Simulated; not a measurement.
## Collinear magnetic orders of MnTlF3

Wanted: the moments of MnTlF3 and the energy of each order that was tried.

Main program and level: unnamed code; PBEsol with U = 4 eV on Mn d; plane-wave spin-polarised DFT, collinear, PAW, self-consistent single point; PAW set soft_1.

## Step 1: The structure

It takes space group Cm (No. 8, monoclinic). The conventional cell has a = 5.991 Å, b = 5.990 Å, c = 4.234 Å, α = 90.00°, β = 90.03°, γ = 90.00°. Mn has 6 F at 2.12 Å nearest. Tl has 12 F at 2.96 to 3.03 Å nearest. F has 2 Mn at 2.12 Å nearest. Nearest to F lie 2 Mn at 2.12 Å. Farther neighbours and most contacts between anions are not listed.

## Step 2: Order 1, typed as ferro +

The first start has every moment pointing the same way.

Input file input.yaml:

```yaml
crystal:
  lattice:
    - [2.9952884979, -2.9950937515, 0.0]
    - [2.9952884979, 2.9950937515, 0.0]
    - [-0.0018581526, 0.0, 4.2336875318]
  atoms:
    - { symbol: Mn, position: [0.4977693, 0.4977693, 0.48808947], spin: 4.5 }
    - { symbol: Tl, position: [0.99551631, 0.99551631, 0.9906768] }
    - { symbol: F, position: [0.99807634, 0.49752358, 0.48642039] }
    - { symbol: F, position: [0.50078372, 0.50078372, 0.98767386] }
    - { symbol: F, position: [0.49752358, 0.99807634, 0.48642039] }
magnetization:
  spin_polarized: true
kpoints:
  mp_grid: { grid: [6, 6, 6] }
hamiltonian:
  xc: pbesol
  hubbard:
    sites: [{ species: Mn, l: d, u_eff: 4.0 }]
    projectors: ortho-atomic
  pseudopotentials: { kind: paw, paw: { folder: soft_1 }, xc_functional: pbe }
scf:
  occupations: { method: fermi_dirac, width: 0.05 }
checkpoint:
  write: ground.run
  compress: false
  write_wavefunctions: false
  write_every: 100000
```

Started as:

```sh
> dft run input.yaml --threads 4 --pin off --max-ram 8192MiB --backend cpu --events-out ev --progress --plain --runs-dir out
```

Numbers of over 12 decimals in the logs are rounded to 6 here.

The program printed:

```text
Engine: dft, x86_64-unknown-linux-gnu
Pseudopotentials: kind: paw
Pseudopotential: Mn, paw, valence charge 15, recommended cutoff 420 eV (normal), soft_1/Mn.paw
Pseudopotential: Tl, paw, valence charge 13, recommended cutoff 420 eV (normal), soft_1/Tl.paw
Pseudopotential: F, paw, valence charge 7, recommended cutoff 420 eV (normal), soft_1/F.paw
Functional definition: PBEsol
  exchange = pbesol_x
  correlation = pbesol_c
Crystal: 5 atoms, lattice volume = 75.962 Å³
Basis set: ecut = 420 eV, 1503 PW (Γ)
Bands: 33, of which v1, the nominal top of the filled ones, is band 25 counted from 1 (24 counted from 0)
Symmetry: 2 space group operations
Space group: Cm (ITA 8), of the structure as read, at distance tolerance 4.2e-5 Å
Magnetic group: BNS 8.32 (UNI 39), of the structure as read, at distance tolerance 4.2e-5 Å
k-points: 68 of 216 (time reversal used)
Non-local potential: Mn, projectors of the file, l = 0: 3, l = 1: 2, l = 2: 3, l = 3: 1
Non-local potential: Tl, projectors of the file, l = 0: 2, l = 1: 2, l = 2: 2, l = 3: 1
Non-local potential: F, projectors of the file, l = 0: 2, l = 1: 2, l = 2: 1
PAW form: soft (Blöchl's): semilocal exchange-correlation on the pseudo side does not see the compensation charge
PAW frozen core: Mn, regenerated for the run's functional, and the local potential with it (the file was generated under x = pbe(κ = 0.804, μ = 0.219515), c = pbe(β = 0.066725))
PAW frozen core: Tl, regenerated for the run's functional, and the local potential with it (the file was generated under x = pbe(κ = 0.804, μ = 0.219515), c = pbe(β = 0.066725))
PAW frozen core: F, regenerated for the run's functional, and the local potential with it (the file was generated under x = pbe(κ = 0.804, μ = 0.219515), c = pbe(β = 0.066725))
PAW one-centre angular grid: Mn, 590 points (default); XC on 64 Gauss nodes
PAW one-centre angular grid: Tl, 590 points (default); XC on 64 Gauss nodes
PAW one-centre angular grid: F, 110 points (default); XC on 64 Gauss nodes
Initial density: superposition of atomic densities (chi_scale 0.1, normalization cell, long waves kept (reshape's long-wave potential 0.07 eV rms))
Starting moments: Σ|m| = 4.5 μB on 1 of 5 sites
Initial wavefunctions: pseudopotential atomic-orbital guess
Functional: x = pbesol(κ = 0.804, μ = 0.123457), c = pbesol(β = 0.046)
SCF iter   1: F=—  HF=-17582.344760 eV  |F-HF|=—  |Δ(HF+E_count)|=         —  Δρ=3.53e-1 (↑1.59e-1 ↓3.53e-1)  dr2=1.85e2  dr2_m=8.92e0  M=2.938 μB ∫|m|=2.938 μB  β_m=0.30  ethr=3.10e-3  ⟨swp⟩=6.2  Hψ=17296  notcnv=0  defer=4
preconditioner: auto → Kerker (q_TF=auto, 2.536 Å⁻¹)  [metal: Δε(μ)=0.006 eV  Ē_g=13.652 eV  σ=0.050 eV  W_gap=0.03  n_scr=18 (ndim 8)  ℏωp=27.3 eV  f_vac=0.000  D(μ)=10.22/eV (n_scr^D=170)]
spin=Collinear: Kerker preconditioning applied to the charge; magnetization (m = ρ↑ − ρ↓) channel mixes plain (no charge-response kernel on spin).
SCF iter   2: F=—  HF=-17569.433690 eV  |F-HF|=—  |Δ(HF+E_count)|=    1.29e1  Δρ=7.76e-2 (↑4.70e-2 ↓7.76e-2)  dr2=3.85e0  dr2_m=1.36e0  M=4.999 μB ∫|m|=5.001 μB  β_m=1.00  ethr=3.10e-3  ⟨swp⟩=4.0  Hψ=11833  notcnv=0  defer=297
preconditioner: auto → Resta (q_TF=auto, 2.536 Å⁻¹)  ε∞=4.2  [insulator: Δε(μ)=0.459 eV  Ē_g=15.322 eV  σ=0.050 eV  W_gap=0.97  n_scr=18 (ndim 8)  ℏωp=27.3 eV  f_vac=0.000  D(μ)=0.01/eV (n_scr^D=0)  ε∞_Penn≈4.2]
spin=Collinear: Resta preconditioning applied to the charge; magnetization (m = ρ↑ − ρ↓) channel mixes plain (no charge-response kernel on spin).
SCF iter   3: F=—  HF=-17568.506256 eV  |F-HF|=—  |Δ(HF+E_count)|=   9.27e-1  Δρ=2.80e-2 (↑2.30e-2 ↓2.80e-2)  dr2=1.39e0  dr2_m=2.53e-2  M=5.000 μB ∫|m|=5.005 μB  β_m=1.00  ethr=3.10e-3  ⟨swp⟩=2.8  Hψ=9716  notcnv=0  defer=293
SCF iter   4: F=—  HF=-17568.755465 eV  |F-HF|=—  |Δ(HF+E_count)|=   2.49e-1  Δρ=1.70e-2 (↑1.70e-2 ↓7.91e-3)  dr2=2.90e-1  dr2_m=3.43e-2  M=5.000 μB ∫|m|=5.008 μB  β_m=0.30  ethr=2.84e-3  ⟨swp⟩=3.0  Hψ=9861  notcnv=0  defer=315
Mixer restart at iter 4: flushing history
spin-set hold released at iteration 4 (site moments contracting): the magnetisation degrees of freedom join the quasi-Newton model from the next iteration; the mixer history was flushed
SCF iter   5: F=—  HF=-17568.874275 eV  |F-HF|=—  |Δ(HF+E_count)|=   1.19e-1  Δρ=6.88e-3 (↑6.88e-3 ↓4.21e-3)  dr2=7.30e-2  dr2_m=8.08e-3  M=5.000 μB ∫|m|=5.008 μB  β_m=0.50  ethr=5.92e-4  ⟨swp⟩=2.5  Hψ=8975  notcnv=0  defer=322
SCF iter   6: F=—  HF=-17569.073630 eV  |F-HF|=—  |Δ(HF+E_count)|=   1.99e-1  Δρ=2.52e-3 (↑2.52e-3 ↓2.20e-3)  dr2=2.00e-2  dr2_m=7.39e-4  M=5.000 μB ∫|m|=5.007 μB  β_m=0.58  ethr=1.49e-4  ⟨swp⟩=2.5  Hψ=8653  notcnv=0  defer=322
SCF iter   7: F=—  HF=-17569.087078 eV  |F-HF|=—  |Δ(HF+E_count)|=   1.34e-2  Δρ=1.00e-3 (↑7.43e-4 ↓1.00e-3)  dr2=3.14e-3  dr2_m=9.62e-5  M=5.000 μB ∫|m|=5.006 μB  β_m=0.67  ethr=4.08e-5  ⟨swp⟩=2.0  Hψ=8447  notcnv=0  defer=322
SCF iter   8: F=—  HF=-17569.086406 eV  |F-HF|=—  |Δ(HF+E_count)|=   6.72e-4  Δρ=4.08e-4 (↑4.08e-4 ↓3.36e-4)  dr2=6.12e-4  dr2_m=3.81e-6  M=5.000 μB ∫|m|=5.006 μB  β_m=0.76  ethr=6.42e-6  ⟨swp⟩=2.3  Hψ=6981  notcnv=0  defer=322
SCF iter   9: F=—  HF=-17569.086398 eV  |F-HF|=—  |Δ(HF+E_count)|=   8.66e-6  Δρ=8.27e-5 (↑8.19e-5 ↓8.27e-5)  dr2=1.92e-5  dr2_m=3.94e-7  M=5.000 μB ∫|m|=5.005 μB  β_m=0.88  ethr=1.25e-6  ⟨swp⟩=2.0  Hψ=5894  notcnv=0  defer=322
SCF iter  10: F=—  HF=-17569.086399 eV  |F-HF|=—  |Δ(HF+E_count)|=   1.33e-6  Δρ=2.06e-5 (↑2.06e-5 ↓1.45e-5)  dr2=5.43e-7  dr2_m=6.97e-8  M=5.000 μB ∫|m|=5.005 μB  β_m=0.85  ethr=3.92e-8  ⟨swp⟩=2.0  Hψ=6618  notcnv=0  defer=322
iter 11 met the thresholds in force, and the SCF goes on: an eigenvalue changes by 0.89 meV, over its tolerance of 0.50 meV (output.eigenvalues, Limitations)
SCF iter  11: F=-17569.086399 eV  HF=-17569.086399 eV  |F-HF|=2.84e-8  |Δ(HF+E_count)|=   7.39e-8  Δρ=7.37e-6 (↑7.37e-6 ↓4.71e-6)  dr2=6.85e-8  dr2_m=5.49e-9  M=5.000 μB ∫|m|=5.005 μB  β_m=0.93  ethr=2.04e-10  ⟨swp⟩=2.9  Hψ=9071  notcnv=0
SCF iter  12: F=-17569.086399 eV  HF=-17569.086399 eV  |F-HF|=3.77e-9  |Δ(HF+E_count)|=   4.61e-8  Δρ=2.26e-6 (↑2.26e-6 ↓2.23e-6)  dr2=1.16e-8  dr2_m=2.36e-11  M=5.000 μB ∫|m|=5.005 μB  ethr=1.40e-10  ⟨swp⟩=1.0  Hψ=10916  notcnv=0
SCF 1 converged in 12 iterations: F = -17569.086399 eV  dr2 = 1.16e-8
  greatest PAW one-centre occupation: 1.001 electrons in one spin orbital (limit 2), on the Mn atom at site 0 (counted from 0), in its partial waves of l = 1
SCF converged after 12 iterations
an eigenvalue changed by more than its tolerance at an iteration that met the thresholds in force, so the SCF went on 1 time: the last check found none over its tolerance
Magnetization: 5.0000 μB (27.0000 up, 22.0000 down)
Absolute magnetization: 5.0054 μB (∫|ρ↑−ρ↓|, with the PAW one-centre terms)
Spin contamination: 0.0046 ħ² per cell (⟨S²⟩ above its minimum at these occupations)
Per-site moments (μB) at R_I (Å): [(4.233059, 0.872501), (-0.000599159, 1.222549), (0.049895, 0.873110), (0.049927, 0.872501), (0.049895, 0.873110)]
Free energy (F): -17569.086399 eV
Harris-Foulkes:  -17569.086399 eV  (|F-HF|=3.77e-9)
Internal energy: -17569.086399 eV  (E = F + TS)
E sigma→0 (E₀):  -17569.086399 eV
Fermi energy:    8.312398 eV
--- Per-component energies (eV) ---
  E_band       = -421.701411
  E_kinetic    = 1167.191764
  E_local      = -5259.567828  (includes V_loc(G=0)·N_el)
  E_nonlocal   = 1054.082913
  E_hartree    = 1996.300023
  E_xc         = -517.500313
  E_vxc        = -551.851736  (∫ρ·V_xc dr)
  E_hubbard    = 0.431529  (on-site DFT+U / exact-exchange correction)
  E_vhub       = -9.523051  (the Hubbard potential's part of the band-sum identity)
  E_paw        = -11934.667504  (= ΣΔE_a)
  E_vpaw       = -814.638378  (= ΣTr[D̂ρ^β])
  E_aug_tail   = 0.002090  (compensation charges beyond the density's cutoff)
  E_ewald      = -4075.694383
  E_core_change = 0.335311  (= ΣΔE_core)
  E_smearing   = -0.000000  (= −TS)
  E_closure    = -0.000000  (closes the sum)
  Σ components = -17569.086399   (vs F -17569.086399, Δ=0.00e0)
Occupation matrices written to <dir>
```

Run time: 7.1 s. Hardware: 4 threads of AMD EPYC 9R14 (Zen 4), shared host; peak memory 0.6 GiB; 24 s of CPU time.

Site moment by atom:

```tsv
atom	site moment (μB)
Mn1	4.23
Tl2	0.00
F3	0.05
F4	0.05
F5	0.05
```

The run ends ferromagnetic, with moments up to 4.23 μB.

## Step 3: Order 2, typed as antiferro q=(1/2,1/2,1/2) +−

Wavevectors q are in fractions of the reciprocal vectors of the first cell as typed.

Now an order with opposed moments, at the same cutoff and smearing.

The shells start from the occupation matrices of the lowest run so far, in the hope that the orders share one orbital state.

This order needs a doubled cell of 10 atoms.

Input file input.yaml:

```yaml
crystal:
  lattice:
    - [5.9905769958, -5.990187503, 0.0]
    - [5.9905769958, 0.0, 0.0]
    - [2.9934303453, -2.9950937515, 4.2336875318]
  atoms:
    - { symbol: Mn, position: [0.755955265, 0.4977693, 0.48808947], spin: 4.5 }
    - { symbol: Mn, position: [0.255955265, 0.4977693, 0.48808947], spin: -4.5 }
    - { symbol: Tl, position: [0.5046616, 0.99551631, 0.9906768] }
    - { symbol: Tl, position: [0.0046616, 0.99551631, 0.9906768] }
    - { symbol: F, position: [0.007066185, 0.49752358, 0.48642039] }
    - { symbol: F, position: [0.507066185, 0.49752358, 0.48642039] }
    - { symbol: F, position: [0.50616307, 0.50078372, 0.98767386] }
    - { symbol: F, position: [0.00616307, 0.50078372, 0.98767386] }
    - { symbol: F, position: [0.506513425, 0.99807634, 0.48642039] }
    - { symbol: F, position: [0.006513425, 0.99807634, 0.48642039] }
magnetization:
  spin_polarized: true
kpoints:
  mp_grid: { grid: [3, 6, 6] }
hamiltonian:
  xc: pbesol
  hubbard:
    occupation_matrices:
      a0_more:
        matrix:
          - [0.9936, 0.0, 0.0, 0.0, 0.0]
          - [0.0, 0.998, 0.0, 0.0, 0.0]
          - [0.0, 0.0, 0.998, 0.0, 0.0]
          - [0.0, 0.0, 0.0, 0.998, 0.0]
          - [0.0, 0.0, 0.0, 0.0, 0.9936]
      a0_less:
        matrix:
          - [0.0695, 0.0, 0.0, 0.0, 0.0]
          - [0.0, 0.0238, 0.0, 0.0, 0.0]
          - [0.0, 0.0, 0.0238, 0.0, 0.0]
          - [0.0, 0.0, 0.0, 0.0237, 0.0]
          - [0.0, 0.0, 0.0, 0.0, 0.0694]
    sites:
      - { site: 0, l: d, u_eff: 4.0, starting_ns: [{ spin: up, occupation_matrix: a0_more }, { spin: down, occupation_matrix: a0_less }] }
      - { site: 1, l: d, u_eff: 4.0, starting_ns: [{ spin: up, occupation_matrix: a0_less }, { spin: down, occupation_matrix: a0_more }] }
    projectors: ortho-atomic
  pseudopotentials: { kind: paw, paw: { folder: soft_1 }, xc_functional: pbe }
scf:
  occupations: { method: fermi_dirac, width: 0.05 }
  lower_state_search: "off"
checkpoint:
  write: ground.run
  compress: false
  write_wavefunctions: false
  write_every: 100000
```

The program printed:

```text
[...]
Crystal: 10 atoms, lattice volume = 151.925 Å³
Basis set: ecut = 420 eV, 2975 PW (Γ)
Bands: 65, of which v1, the nominal top of the filled ones, is band 49 counted from 1 (48 counted from 0)
Symmetry: 2 space group operations
[...]
k-points: 34 of 108 (time reversal used)
[...]
Starting moments: Σ|m| = 9 μB on 2 of 10 sites
Starting magnetic order: antiferromagnet; a translation exchanges its spin sublattices: spin-degenerate at every k-point
[...]
SCF iter   1: F=—  HF=-35164.915500 eV  |F-HF|=—  |Δ(HF+E_count)|=         —  Δρ=2.57e-1 (↑2.57e-1 ↓2.57e-1)  dr2=3.34e2  dr2_m=1.34e1  M=0.000 μB ∫|m|=4.062 μB  β_m=0.30  ethr=3.10e-3  ⟨swp⟩=5.3  Hψ=7700  notcnv=0  defer=58
[...]
SCF iter  14: F=-35138.215186 eV  HF=-35138.215186 eV  |F-HF|=8.37e-10  |Δ(HF+E_count)|=   7.96e-8  Δρ=4.36e-7 (↑4.36e-7 ↓4.36e-7)  dr2=9.66e-10  dr2_m=5.01e-12  M=0.000 μB ∫|m|=9.675 μB  ethr=5.72e-11  ⟨swp⟩=1.0  Hψ=5660  notcnv=0
SCF 1 converged in 14 iterations: F = -35138.215186 eV  dr2 = 9.66e-10
[...]
SCF converged after 14 iterations
[...]
Magnetization: 0.0000 μB (49.0000 up, 49.0000 down)
Absolute magnetization: 9.6811 μB (∫|ρ↑−ρ↓|, with the PAW one-centre terms)
[...]
Per-site moments (μB) at R_I (Å): [(4.214157, 0.872501), (-4.214157, 0.872501), (-1.6921176324078053e-7, 1.222549), (1.6921176324959867e-7, 1.222549), (-0.000238967, 0.873110), (0.000238967, 0.873110), (0.000321671, 0.872501), (-0.000321671, 0.872501), (-0.000238967, 0.873110), (0.000238967, 0.873110)]
Free energy (F): -35138.215186 eV
[...]
Internal energy: -35138.215186 eV  (E = F + TS)
E sigma→0 (E₀):  -35138.215186 eV
Fermi energy:    7.783816 eV
[...]
--- Specified on-site occupations, and those of the state reported ---
  electrons in the specified blocks: 10.3828 specified, 10.4092 found
  site 0 (l=d) ↓: largest change of an orbital's occupation 0.0055; electrons 0.2102 specified, 0.2231 found; spectral distance 0.0079
  site 1 (l=d) ↑: largest change of an orbital's occupation 0.0055; electrons 0.2102 specified, 0.2231 found; spectral distance 0.0079
[...]
Occupation matrices written to <dir>
```

It took 11 s on 4 threads; peak memory 0.9 GiB; 39 s of CPU time.

Site moment by atom:

```tsv
atom	site moment (μB)
Mn1	4.21
Mn2	-4.21
Tl3	0.00
Tl4	0.00
F5	0.00
F6	0.00
F7	0.00
F8	0.00
F9	0.00
F10	0.00
```

The run ends antiferromagnetic, with moments up to 4.21 μB, 4.24 meV an atom below the first run in free energy.

## Step 4: Order 3, typed as antiferro q=(0,1/2,1/2) +−

The density is converged from the given moments; the state reached depends on that start.

The shells start from the occupation matrices of the lowest run so far, in the hope that the orders share one orbital state.

The cell is doubled to 10 atoms to hold this order.

This run holds the same structure in another cell (a 8.472 → 4.236 Å, b 5.991 → 8.472 Å, α 60.0 → 45.0°, β 45.0 → 90.0°, γ 45.0 → 90.0°).

Input file input.yaml:

```yaml
crystal:
  lattice:
    - [2.9952884979, -2.9950937515, 0.0]
    - [5.9905769958, 5.990187503, 0.0]
    - [2.9934303453, 2.9950937515, 4.2336875318]
  atoms:
    - { symbol: Mn, position: [0.4977693, 0.004839915, 0.48808947], spin: 4.5 }
    - { symbol: Mn, position: [0.4977693, 0.504839915, 0.48808947], spin: -4.5 }
    - { symbol: Tl, position: [0.99551631, 0.002419755, 0.9906768] }
    - { symbol: Tl, position: [0.99551631, 0.502419755, 0.9906768] }
    - { symbol: F, position: [0.99807634, 0.005551595, 0.48642039] }
    - { symbol: F, position: [0.99807634, 0.505551595, 0.48642039] }
    - { symbol: F, position: [0.50078372, 0.75655493, 0.98767386] }
    - { symbol: F, position: [0.50078372, 0.25655493, 0.98767386] }
    - { symbol: F, position: [0.49752358, 0.255827975, 0.48642039] }
    - { symbol: F, position: [0.49752358, 0.755827975, 0.48642039] }
magnetization:
  spin_polarized: true
kpoints:
  mp_grid: { grid: [6, 3, 6] }
hamiltonian:
  xc: pbesol
  hubbard:
    occupation_matrices:
      a0_more:
        matrix:
          - [0.9933, 0.0, 0.0, 0.0, 0.0]
          - [0.0, 0.998, 0.0, 0.0, 0.0]
          - [0.0, 0.0, 0.998, 0.0, 0.0]
          - [0.0, 0.0, 0.0, 0.998, 0.0]
          - [0.0, 0.0, 0.0, 0.0, 0.9933]
      a0_less:
        matrix:
          - [0.075, 0.0, 0.0, 0.0, 0.0]
          - [0.0, 0.0244, 0.0, 0.0, 0.0]
          - [0.0, 0.0, 0.0244, 0.0, 0.0]
          - [0.0, 0.0, 0.0, 0.0244, 0.0]
          - [0.0, 0.0, 0.0, 0.0, 0.0749]
    sites:
      - { site: 0, l: d, u_eff: 4.0, starting_ns: [{ spin: up, occupation_matrix: a0_more }, { spin: down, occupation_matrix: a0_less }] }
      - { site: 1, l: d, u_eff: 4.0, starting_ns: [{ spin: up, occupation_matrix: a0_less }, { spin: down, occupation_matrix: a0_more }] }
    projectors: ortho-atomic
  pseudopotentials: { kind: paw, paw: { folder: soft_1 }, xc_functional: pbe }
scf:
  occupations: { method: fermi_dirac, width: 0.05 }
  lower_state_search: "off"
checkpoint:
  write: ground.run
  compress: false
  write_wavefunctions: false
  write_every: 100000
```

The program printed:

```text
[...]
Crystal: 10 atoms, lattice volume = 151.925 Å³
Basis set: ecut = 420 eV, 2995 PW (Γ)
Bands: 65, of which v1, the nominal top of the filled ones, is band 49 counted from 1 (48 counted from 0)
Symmetry: 1 space group operations
[...]
k-points: 56 of 108 (time reversal used)
[...]
Starting moments: Σ|m| = 9 μB on 2 of 10 sites
[...]
Free energy (F): -35138.203029 eV
[...]
Internal energy: -35138.203029 eV  (E = F + TS)
E sigma→0 (E₀):  -35138.203029 eV
Fermi energy:    8.031149 eV
[...]
--- Specified on-site occupations, and those of the state reported ---
  electrons in the specified blocks: 10.4074 specified, 10.4016 found
[...]
Occupation matrices written to <dir>
[key lines of the parts left out:]
SCF converged after 14 iterations
Magnetization: 0.0000 μB (49.0000 up, 49.0000 down)
```

Wall time 16 s (4 threads); peak memory 1.1 GiB; 58 s of CPU time.

Site moment by atom:

```tsv
atom	site moment (μB)
Mn1	4.22
Mn2	-4.22
Tl3	0.00
Tl4	0.00
F5	0.05
F6	-0.05
F7	0.00
F8	0.00
F9	0.00
F10	0.00
```

The run ends antiferromagnetic, with moments up to 4.22 μB, 3.02 meV an atom below the first run in free energy.

[end of part 1 of 2]

[Logs and program files are shortened in this print: banners, set-up blocks, solver, clock and traceback lines can be left out without a mark of their own.]

[Logs are printed without paths, hosts, clocks, repeated set-up lines and the standing remarks that a program may print on its own settings, such as how far it seeks lower states.]

[Hosts, paths, dates, database ids (printed as entryN), source tags and the programs' standing remarks are cut or masked in the printed files.]

[Where a cell is said to come from a database of computed structures, the database is the Materials Project.]
